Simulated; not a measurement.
## Grüneisen parameters and expansion of TiC (Fm-3m)

Wanted: mode Grüneisen parameters of TiC and a free-energy fit over volumes.

Experimental results on record:
- heat capacity C_P per formula unit 33.9 J/mol/K near room temperature (given in “High-Throughput Prediction of Finite-Temperature Properties using the Quasi-Harmonic Approximation”, 2016, arXiv:1603.06924)

Main program and level: unnamed code; DFT PBEsol, scalar-relativistic, plane waves, PAW.

Most raw output is cut from this account.

The database entry behind the starting cell differs from later determinations by our own check (0.1 to 0.3 % short, probably kX units), so it need not match the best structure at ambient conditions.

## 1. Starting point

The structure is cubic, space group Fm-3m (No. 225). Conventional cell: a = 4.319 Å, b = 4.319 Å, c = 4.319 Å, α = 90.00°, β = 90.00°, γ = 90.00°. Nearest to Ti lie 6 C at 2.16 Å. Nearest to C lie 6 Ti at 2.16 Å. Farther neighbours are not listed.

## 2. Probe on a coarse mesh

Before spending time, one coarse run tells the gap and the pressure of the starting cell.

input.yaml

```yaml
crystal:
  lattice:
    - [0.0, 2.1593, 2.1593]
    - [2.1593, 0.0, 2.1593]
    - [2.1593, 2.1593, 0.0]
  atoms:
    - { symbol: Ti, position: [0.0, 0.0, 0.0] }
    - { symbol: C, position: [0.5, 0.5, 0.5] }
kpoints:
  mp_grid: { grid: [8, 8, 8] }
hamiltonian:
  xc: pbesol
scf:
  occupations: { method: gaussian, width: 0.1 }
output:
  forces: true
  stress: true
  eigenvalues: true
```

Command:

```
dft run input.yaml --threads 8 --pin off --max-ram 30720MiB --backend cpu --events-out ev --progress --plain --runs-dir out
```

The job ended after 1.3 s (8 threads of Arm Neoverse V1, shared host; peak memory 0.28 GiB).

This step gave:

```
pressure          : -4.535 GPa
volume per atom   : 10.07 Å³
gap on the k-mesh : 0 eV
```

The start is under -4.5 GPa at this level and looks like a metal on this mesh.

## 3. Relaxation

Phonons are second derivatives about a minimum, so cell and atoms are relaxed first, inside the symmetry of the start.

input.yaml, the sections that differ from step 2:

```yaml
kpoints:
  mp_grid: { grid: [16, 16, 16] }
output:
  forces: true
  stress: true
  eigenvalues: true
  write_density: true
  write_potential: true
  elf: true
  volumetric_format: npy
relax:
  adjacent_minimum: "off"
  f_tol: 0.005
  max_steps: 80
  cell: { stress_tol: 0.05 }
# crystal, hamiltonian, scf: as in step 2
```

It took 2.8 s on 8 threads; peak memory 0.36 GiB.

Relaxation path:

```csv
step,energy less that of the first step (eV),largest force component (eV/Å),pressure (GPa),volume (Å³)
1,0.0000,0.0000,-4.56,20.14
2,-0.0055,0.0000,-0.54,19.83
3,-0.0056,0.0000,0.01,19.78
4*,-0.0051,0.0000,-0.02,19.78
```

Relaxation steps marked * repeat the geometry before them on a plane-wave basis chosen anew for their cell, so energy and pressure can jump there.

The run keeps the 48 symmetry operations that it works with, so distortions that break them were not tested.

```csv
"conventional cell, symmetrised",before,after,change
a (Å),4.319,4.293,-0.6 %
b (Å),4.319,4.293,-0.6 %
c (Å),4.319,4.293,-0.6 %
volume (Å³/atom),10.07,9.89,-1.7 %
```

The relaxed structure:

```xyz
2
Lattice="0.0000 2.1467 2.1467 2.1467 0.0000 2.1467 2.1467 2.1467 0.0000" Properties=species:S:1:pos:R:3 pbc="T T T"
Ti    0.0000    0.0000    0.0000
C     2.1467    2.1467    2.1467
```

This step gave:

* pressure: -0.02324 GPa
* volume per atom: 9.892 Å³

Valence density in the ac plane of the conventional cell at fractional y = 0.000, with atoms of Ti and C within 0.2 Å of it. It is the smooth field of the valence electrons, not physical close to the nuclei.

Ten even steps from '0' (0.23 × 1e0 e/Å³) to '9' (9.84 × 1e0 e/Å³), each cell a mean:
```
96100011100037
42000001000013
00000000000000
00000000000000
00000012100000
11000267410001
11000499720011
11000379610001
10000134200000
00000000000000
00000000000000
21000000000001
74100011100026
97200111100049
```
Columns run along a (4.3 Å), rows up along c (4.3 Å), edges of the conventional cell, whose origin can differ from the input's. Atoms in or near the plane, at fractional coordinates: Ti at (0.00, 0.00), Ti at (0.50, 0.50), C at (0.50, 0.00), C at (0.00, 0.50).

ELF in the ac plane of the conventional cell at fractional y = 0.000, with atoms of Ti and C within 0.2 Å of it. It is the smooth field of the valence electrons, not physical close to the nuclei.

Values, 14 rows by 14 columns, each cell a mean:
```
0.29 0.55 0.47 0.28 0.61 0.73 0.43 0.31 0.61 0.74 0.44 0.32 0.56 0.40
0.60 0.51 0.25 0.22 0.57 0.76 0.73 0.70 0.76 0.71 0.39 0.18 0.38 0.56
0.36 0.24 0.15 0.21 0.42 0.57 0.61 0.62 0.60 0.51 0.30 0.15 0.18 0.32
0.45 0.42 0.37 0.27 0.21 0.22 0.28 0.32 0.26 0.21 0.21 0.30 0.39 0.44
0.73 0.73 0.65 0.37 0.15 0.25 0.47 0.51 0.38 0.18 0.21 0.51 0.71 0.74
0.51 0.69 0.73 0.42 0.24 0.51 0.55 0.48 0.55 0.38 0.26 0.60 0.76 0.61
0.13 0.51 0.73 0.45 0.36 0.60 0.29 0.11 0.48 0.51 0.32 0.62 0.70 0.31
0.31 0.61 0.74 0.44 0.32 0.56 0.40 0.29 0.55 0.47 0.28 0.61 0.73 0.43
0.70 0.76 0.71 0.39 0.18 0.38 0.56 0.60 0.51 0.25 0.22 0.57 0.76 0.73
0.62 0.60 0.51 0.30 0.15 0.18 0.32 0.36 0.24 0.15 0.21 0.42 0.57 0.61
0.32 0.26 0.21 0.21 0.30 0.39 0.44 0.45 0.42 0.37 0.27 0.21 0.22 0.28
0.51 0.38 0.18 0.21 0.51 0.71 0.74 0.73 0.73 0.65 0.37 0.15 0.25 0.47
0.48 0.55 0.38 0.26 0.60 0.76 0.61 0.51 0.69 0.73 0.42 0.24 0.51 0.55
0.11 0.48 0.51 0.32 0.62 0.70 0.31 0.13 0.51 0.73 0.45 0.36 0.60 0.29
```
Columns run along a (4.3 Å), rows up along c (4.3 Å), edges of the conventional cell, whose origin can differ from the input's. Atoms in or near the plane, at fractional coordinates: Ti at (0.00, 0.00), Ti at (0.50, 0.50), C at (0.50, 0.00), C at (0.00, 0.50).

Electrostatic potential energy in the ac plane of the conventional cell at fractional y = 0.000, with atoms of Ti and C within 0.2 Å of it. With pseudopotentials it is smooth inside the atoms' cores, unlike the true potential.

Values in eV, 14 rows by 14 columns, each cell a mean:
```
-24 -21 -11   6  10  -9 -41 -46 -28   3  10  -1 -17 -23
-19 -14  -2  10  13   7  -9 -15  -1  11  13   6  -9 -17
 -3   1   9  14  15  13  10   9  12  14  15  12   6  -1
  9  11  14  15  14  10   6   4   8  12  15  15  13  10
  0   7  13  14   9  -2 -11 -13  -8   4  12  14  11   3
-36 -15   7  11   1 -14 -21 -22 -19  -8   8  12  -1 -28
-47 -36   0   9  -3 -19 -24 -24 -22 -13   4   9 -15 -46
-46 -28   3  10  -1 -17 -23 -24 -21 -11   6  10  -9 -41
-15  -1  11  13   6  -9 -17 -19 -14  -2  10  13   7  -9
  9  12  14  15  12   6  -1  -3   1   9  14  15  13  10
  4   8  12  15  15  13  10   9  11  14  15  14  10   6
-13  -8   4  12  14  11   3   0   7  13  14   9  -2 -11
-22 -19  -8   8  12  -1 -28 -36 -15   7  11   1 -14 -21
-24 -22 -13   4   9 -15 -46 -47 -36   0   9  -3 -19 -24
```
Columns run along a (4.3 Å; values clipped at the 3rd and 97th percentile), rows up along c (4.3 Å), edges of the conventional cell, whose origin can differ from the input's. Atoms in or near the plane, at fractional coordinates: Ti at (0.00, 0.00), Ti at (0.50, 0.50), C at (0.50, 0.00), C at (0.00, 0.50).

The relaxation ends with a pressure of -0.02 GPa.

## 4. Tight relaxation

The relaxation is repeated with tighter thresholds on force and stress, since phonons are sensitive to what is left; a change of mesh or smearing in the input moves the cell too.

input.yaml

```yaml
crystal:
  lattice:
    - [0.0, 2.1466778772, 2.1466778772]
    - [2.1466778772, 0.0, 2.1466778772]
    - [2.1466778772, 2.1466778772, 0.0]
  atoms:
    - { symbol: Ti, position: [0.0, 0.0, 0.0] }
    - { symbol: C, position: [0.5, 0.5, 0.5] }
kpoints:
  mp_grid: { grid: [16, 16, 16] }
hamiltonian:
  xc: pbesol
scf:
  occupations: { method: methfessel_paxton, width: 0.2 }
output:
  forces: true
  stress: true
  eigenvalues: true
relax:
  adjacent_minimum: "off"
  f_tol: 0.001
  max_steps: 60
  cell: { stress_tol: 0.01 }
```

It took 2.1 s on 8 threads; peak memory 0.36 GiB; 9.3 s of CPU time.

Little changed from the start: no atom moved by 0.005 Å and no cell edge by 0.1 %.

This step gave:

```yaml
pressure: -0.002828 GPa
```

The residual pressure is -0.0028 GPa, small enough for phonons.

## 5. Phonons, V/V0 1

The same q-mesh and k-mesh are kept at every volume, so that much of their error can cancel in the differences.

input.yaml

```yaml
crystal:
  lattice:
    - [0.0, 2.1466237941, 2.1466237941]
    - [2.1466237941, 0.0, 2.1466237941]
    - [2.1466237941, 2.1466237941, 0.0]
  atoms:
    - { symbol: Ti, position: [0.0, 0.0, 0.0] }
    - { symbol: C, position: [0.5, 0.5, 0.5] }
kpoints:
  mp_grid: { grid: [16, 16, 16] }
hamiltonian:
  xc: pbesol
scf:
  occupations: { method: methfessel_paxton, width: 0.2 }
output:
  eigenvalues: true
phonons:
  method: dfpt
  qmesh: [4, 4, 4]
  temperatures: { t_max: 1000, t_step: 50 }
  qpath:
    path:
      - [[0.0, 0.0, 0.0], [0.5, 0.0, 0.5], [0.625, 0.25, 0.625]]
      - [[0.375, 0.375, 0.75], [0.0, 0.0, 0.0], [0.5, 0.5, 0.5], [0.5, 0.25, 0.75], [0.5, 0.0, 0.5]]
    npoints: 10
```

Elapsed: 2 min, on 8 threads; peak memory 2.7 GiB; 15 min of CPU time.

Numbers from this step:

```
Γ frequencies                            : 0, 0, 0, 542.4, 542.4, 542.4 cm⁻¹ (negative: imaginary)
lowest frequency on the path             : 0 cm⁻¹
zero-point energy                        : 0.1694 eV/cell
point group                              : m-3m
highest frequency                        : 732.2 cm⁻¹
Debye temperature from the second moment : 899 K
```

No LO-TO term. Phonon branches along the path, in cm⁻¹:

```csv
point,branch 1,branch 2,branch 3,branch 4,branch 5,branch 6
Γ,0,0,0,542,542,542
halfway,210,210,308,529,529,662
X,297,297,368,537,537,601
halfway,299,322,364,545,579,602
U,299,350,372,567,601,652
jump to K,299,350,372,567,601,652
halfway,220,227,346,554,584,678
Γ,0,0,0,542,542,542
halfway,193,193,311,557,557,669
L,270,270,461,585,585,732
halfway,292,309,422,586,600,699
W,337,337,358,589,589,656
halfway,312,330,360,558,601,602
X,297,297,368,537,537,601
```

Tetrahedra on 28 28 28, mean over bins of 10 cm⁻¹. The phonon density of states by wavenumber; read off at these points:

wavenumber (cm⁻¹), phonon density of states (1/cm⁻¹/cell) and a bar:
```
        5     0.0000 
       25     0.0000 
       45     0.0001 
       65     0.0002 
       85     0.0004 
      105     0.0007 #
      125     0.0010 #
      145     0.0016 #
      165     0.0023 ##
      185     0.0033 ###
      205     0.0047 ####
      225     0.0066 ######
      245     0.0094 ########
      265     0.0153 #############
      285     0.0225 ###################
      295     0.0264 ######################
      305     0.0209 ##################
      325     0.0130 ###########
      345     0.0065 ######
      365     0.0152 #############
      375     0.0108 #########
      395     0.0100 ########
      415     0.0077 #######
      435     0.0037 ###
      455     0.0013 #
      475     0.0000 
      495     0.0000 
      515     0.0000 
      535     0.0127 ###########
      555     0.0216 ##################
      575     0.0256 ######################
      595     0.0354 ##############################
      615     0.0034 ###
      635     0.0048 ####
      655     0.0090 ########
      665     0.0127 ###########
      675     0.0121 ##########
      695     0.0125 ###########
      715     0.0058 #####
      735     0.0003
```

Harmonic. Thermo, by row:

```csv
T (K),F_vib (meV/atom),S (J/mol-atom/K),C_V (J/mol-atom/K)
0,84.72,0,0
50,84.7,0.115,0.435
100,84.41,1.245,3.597
150,83.22,3.498,7.806
200,80.7,6.282,11.61
250,76.68,9.212,14.62
300,71.16,12.09,16.87
350,64.18,14.82,18.53
400,55.83,17.38,19.76
450,46.2,19.76,20.69
500,35.38,21.98,21.4
550,23.45,24.04,21.95
600,10.49,25.97,22.39
650,-3.44,27.78,22.74
700,-18.28,29.47,23.02
750,-33.97,31.07,23.25
800,-50.47,32.58,23.45
850,-67.72,34,23.61
900,-85.7,35.36,23.75
950,-104.4,36.65,23.87
1000,-123.7,37.87,23.97
```

The modes has structure finer than the step of the table below, so its rows give means over 25 cm⁻¹, whole bins alone (the curve runs from -10 to 764 cm⁻¹). Peaks (cm⁻¹: height): C 598.4: 0.0372, 671.4: 0.0121; Ti 296.6: 0.0247, 369.6: 0.0134.

Phonopy on the run's constants, 21x21x21 mesh, Gaussian sigma 5.5 cm⁻¹. Table of modes by wavenumber; means over each step; values in 1/cm⁻¹/cell:

```csv
wavenumber (cm⁻¹),C,Ti
25,3.2e-6,9.4e-6
50,2.3e-5,1.0e-4
75,7.1e-5,3.0e-4
100,1.0e-4,4.7e-4
125,1.7e-4,9.0e-4
150,2.5e-4,0.00147
175,3.6e-4,0.00252
200,4.4e-4,0.00393
225,5.2e-4,0.00618
250,5.7e-4,0.0102
275,5.1e-4,0.0189
300,3.9e-4,0.0220
325,2.5e-4,0.0128
350,1.7e-4,0.00758
375,1.7e-4,0.0113
400,1.4e-4,0.00954
425,7.5e-5,0.00548
450,1.6e-5,0.00193
475,0,6.3e-5
500,1.4e-6,0
525,0.00418,4.1e-4
550,0.0199,0.00146
575,0.0256,7.9e-4
600,0.0286,5.9e-4
625,0.00480,1.5e-4
650,0.00757,2.5e-4
675,0.0117,3.4e-4
700,0.00989,2.0e-4
725,0.00340,5.1e-5
750,6.9e-5,4.2e-7
```

No LO-TO term. The modes at Γ (shares of kinetic energy by element, %):

```csv
mode,frequency (cm⁻¹),symmetry,Ti %,C %
1,0.0,T1u,80,20
2,0.0,T1u,80,20
3,0.0,T1u,80,20
4,542.4,T1u,20,80
5,542.4,T1u,20,80
6,542.4,T1u,20,80
```

Displacements in mode 5 (542.4 cm⁻¹), the largest set to 1:
```
Ti1  0.00 -0.25 -0.08
C2   0.00  1.00  0.30
```

No mode is imaginary beyond numerical noise at the solved wavevectors.

## 6. A cell at another volume, V/V0 1.015

Symmetry fixes every atom, so a single point at the scaled cell gives the energy and pressure of this member.

input.yaml, the sections that differ from step 5:

```yaml
crystal:
  lattice:
    - [0.0, 2.1573036902, 2.1573036902]
    - [2.1573036902, 0.0, 2.1573036902]
    - [2.1573036902, 2.1573036902, 0.0]
  atoms:
    - { symbol: Ti, position: [0.0, 0.0, 0.0] }
    - { symbol: C, position: [0.5, 0.5, 0.5] }
output:
  forces: true
  stress: true
  eigenvalues: true
  write_density: true
  write_potential: true
  elf: true
  volumetric_format: npy
# kpoints, hamiltonian, scf: as in step 5
# phonons: removed
```

The job ended after 0.66 s (8 threads; peak memory 0.34 GiB; 3.4 s of CPU time).

Numbers from this step:

```yaml
pressure: -3.866 GPa
volume_per_atom: 10.04 Å³
```

ELF in the ac plane of the conventional cell at fractional y = 0.000, with atoms of Ti and C within 0.2 Å of it. It is the smooth field of the valence electrons, not physical close to the nuclei.

Ten even steps from '_' (0.11) to '@' (0.76), each cell a mean:
```
::**++::##@@==--##@@==--**==
##**::..##@@@@@@@@@@==..==**
--..__..==########**::__..--
++==--::....::--::....::====
@@@@%%--__::++**==__..**@@@@
**%%@@==..****++**==::##@@##
__**@@++--##::__++**--##@@--
--##@@==--**==::**++::##@@==
@@@@@@==..==**##**::..##@@@@
####**::__..----..__..==####
--::....::====++==--::....::
**==__..**@@@@@@@@%%--__::++
++**==::##@@##**%%@@==..****
__++**--##@@--__**@@++--##::
```
Columns run along a (4.3 Å), rows up along c (4.3 Å), edges of the conventional cell, whose origin can differ from the input's. Atoms in or near the plane, at fractional coordinates: Ti at (0.00, 0.00), Ti at (0.50, 0.50), C at (0.50, 0.00), C at (0.00, 0.50).

Valence density in the ac plane of the conventional cell at fractional y = 0.000, with atoms of Ti and C within 0.2 Å of it. It is the smooth field of the valence electrons, not physical close to the nuclei.

Ten even steps from '_' (0.22 × 1e0 e/Å³) to '@' (9.83 × 1e0 e/Å³), each cell a mean:
```
@@**..______......______--##
==::__________..________..--
____________________________
____________________________
____________..::..__________
....______::**##==..______..
....______==@@@@##::____....
....______--##@@**..______..
..________..--==::__________
____________________________
____________________________
::..______________________..
##==..______......______::**
@@##::____........______==@@
```
Columns run along a (4.3 Å), rows up along c (4.3 Å), edges of the conventional cell, whose origin can differ from the input's. Atoms in or near the plane, at fractional coordinates: Ti at (0.00, 0.00), Ti at (0.50, 0.50), C at (0.50, 0.00), C at (0.00, 0.50).

Electrostatic potential energy in the ac plane of the conventional cell at fractional y = 0.000, with atoms of Ti and C within 0.2 Å of it. With pseudopotentials it is smooth inside the atoms' cores, unlike the true potential.

Values in eV, 14 rows by 14 columns, each cell a mean:
```
-24 -22 -11   6  10  -8 -41 -46 -28   3  10  -1 -18 -23
-19 -15  -2  10  13   7  -8 -15  -1  11  13   6  -9 -18
 -3   1   9  14  15  13  10   8  11  14  15  12   6  -1
  9  11  14  15  14  10   6   4   8  12  15  15  13  10
  0   7  13  14   9  -2 -11 -13  -8   3  12  14  11   3
-36 -15   7  11   1 -15 -22 -23 -20  -8   8  11  -1 -28
-48 -36   0   9  -3 -19 -24 -24 -23 -13   4   8 -15 -46
-46 -28   3  10  -1 -18 -23 -24 -22 -11   6  10  -8 -41
-15  -1  11  13   6  -9 -18 -19 -15  -2  10  13   7  -8
  8  11  14  15  12   6  -1  -3   1   9  14  15  13  10
  4   8  12  15  15  13  10   9  11  14  15  14  10   6
-13  -8   3  12  14  11   3   0   7  13  14   9  -2 -11
-23 -20  -8   8  11  -1 -28 -36 -15   7  11   1 -15 -22
-24 -23 -13   4   8 -15 -46 -48 -36   0   9  -3 -19 -24
```
Columns run along a (4.3 Å; values clipped at the 3rd and 97th percentile), rows up along c (4.3 Å), edges of the conventional cell, whose origin can differ from the input's. Atoms in or near the plane, at fractional coordinates: Ti at (0.00, 0.00), Ti at (0.50, 0.50), C at (0.50, 0.00), C at (0.00, 0.50).

## 7. Lattice dynamics at this volume, V/V0 1.015

input.yaml, the sections that differ from step 6:

```yaml
output:
  eigenvalues: true
phonons:
  method: dfpt
  qmesh: [4, 4, 4]
  temperatures: { t_max: 1000, t_step: 50 }
  qpath:
    path:
      - [[0.0, 0.0, 0.0], [0.5, 0.0, 0.5], [0.625, 0.25, 0.625]]
      - [[0.375, 0.375, 0.75], [0.0, 0.0, 0.0], [0.5, 0.5, 0.5], [0.5, 0.25, 0.75], [0.5, 0.0, 0.5]]
    npoints: 10
# crystal, kpoints, hamiltonian, scf: as in step 6
```

The job ended after 2.1 min (8 threads; peak memory 2.8 GiB).

No mode is imaginary beyond numerical noise at the solved wavevectors. The highest zone-centre mode (no LO–TO term) moved by -2.8 % for a volume change of +1.5 %.

## 8. Single point at a scaled cell, V/V0 0.985

The cell differs from the one that the last finished run ended in (a 3.051 → 3.021 Å, b 3.051 → 3.021 Å, c 3.051 → 3.021 Å).

input.yaml, the sections that differ from step 7:

```yaml
crystal:
  lattice:
    - [0.0, 2.1358365578, 2.1358365578]
    - [2.1358365578, 0.0, 2.1358365578]
    - [2.1358365578, 2.1358365578, 0.0]
  atoms:
    - { symbol: Ti, position: [0.0, 0.0, 0.0] }
    - { symbol: C, position: [0.5, 0.5, 0.5] }
output:
  forces: true
  stress: true
  eigenvalues: true
# kpoints, hamiltonian, scf: as in step 7
# phonons: removed
```

Wall time 0.53 s (8 threads); peak memory 0.34 GiB; 2.5 s of CPU time.

The run ends at a pressure of 4.16 GPa.

## 9. Phonons, V/V0 0.985

input.yaml, the sections that differ from step 8:

```yaml
output:
  eigenvalues: true
phonons:
  method: dfpt
  qmesh: [4, 4, 4]
  temperatures: { t_max: 1000, t_step: 50 }
  qpath:
    path:
      - [[0.0, 0.0, 0.0], [0.5, 0.0, 0.5], [0.625, 0.25, 0.625]]
      - [[0.375, 0.375, 0.75], [0.0, 0.0, 0.0], [0.5, 0.5, 0.5], [0.5, 0.25, 0.75], [0.5, 0.0, 0.5]]
    npoints: 10
# crystal, kpoints, hamiltonian, scf: as in step 8
```

It took 2 min on 8 threads; peak memory 2.7 GiB.

No LO-TO term. The phonon branches at the labelled points (cm⁻¹):

```csv
point,branch 1,branch 2,branch 3,branch 4,branch 5,branch 6
Γ,0,0,0,558,558,558
halfway,213,213,318,544,544,673
X,304,304,378,551,551,614
halfway,306,328,373,558,592,615
U,307,358,379,580,614,666
jump to K,307,358,379,580,614,666
halfway,228,230,354,569,597,690
Γ,0,0,0,558,558,558
halfway,199,199,317,571,571,682
L,279,279,470,597,597,744
halfway,301,317,431,598,613,712
W,344,344,367,602,602,668
halfway,318,337,368,572,614,614
X,304,304,378,551,551,614
```

No mode is imaginary beyond numerical noise at the solved wavevectors. The highest zone-centre mode (no LO–TO term) moved by +2.8 % for a volume change of -1.5 %.

## 10. A cell at another volume, V/V0 1.03

input.yaml, the sections that differ from step 9:

```yaml
crystal:
  lattice:
    - [0.0, 2.1678788773, 2.1678788773]
    - [2.1678788773, 0.0, 2.1678788773]
    - [2.1678788773, 2.1678788773, 0.0]
  atoms:
    - { symbol: Ti, position: [0.0, 0.0, 0.0] }
    - { symbol: C, position: [0.5, 0.5, 0.5] }
output:
  forces: true
  stress: true
  eigenvalues: true
# kpoints, hamiltonian, scf: as in step 9
# phonons: removed
```

Run time: 0.54 s. Hardware: 8 threads; peak memory 0.34 GiB; 2.6 s of CPU time.

The run ends at a pressure of -7.45 GPa.

[end of part 1 of 2]

[Logs are printed without paths, hosts, clocks, repeated set-up lines and the standing remarks that a program may print on its own settings, such as how far it seeks lower states.]

[Hosts, paths, dates, database ids (printed as entryN), source tags and the programs' standing remarks are cut or masked in the printed files.]

[A step with changed settings may run another functional than the one named; its input shows which.]

[Of the runs on displaced cells, only some may be shown.]
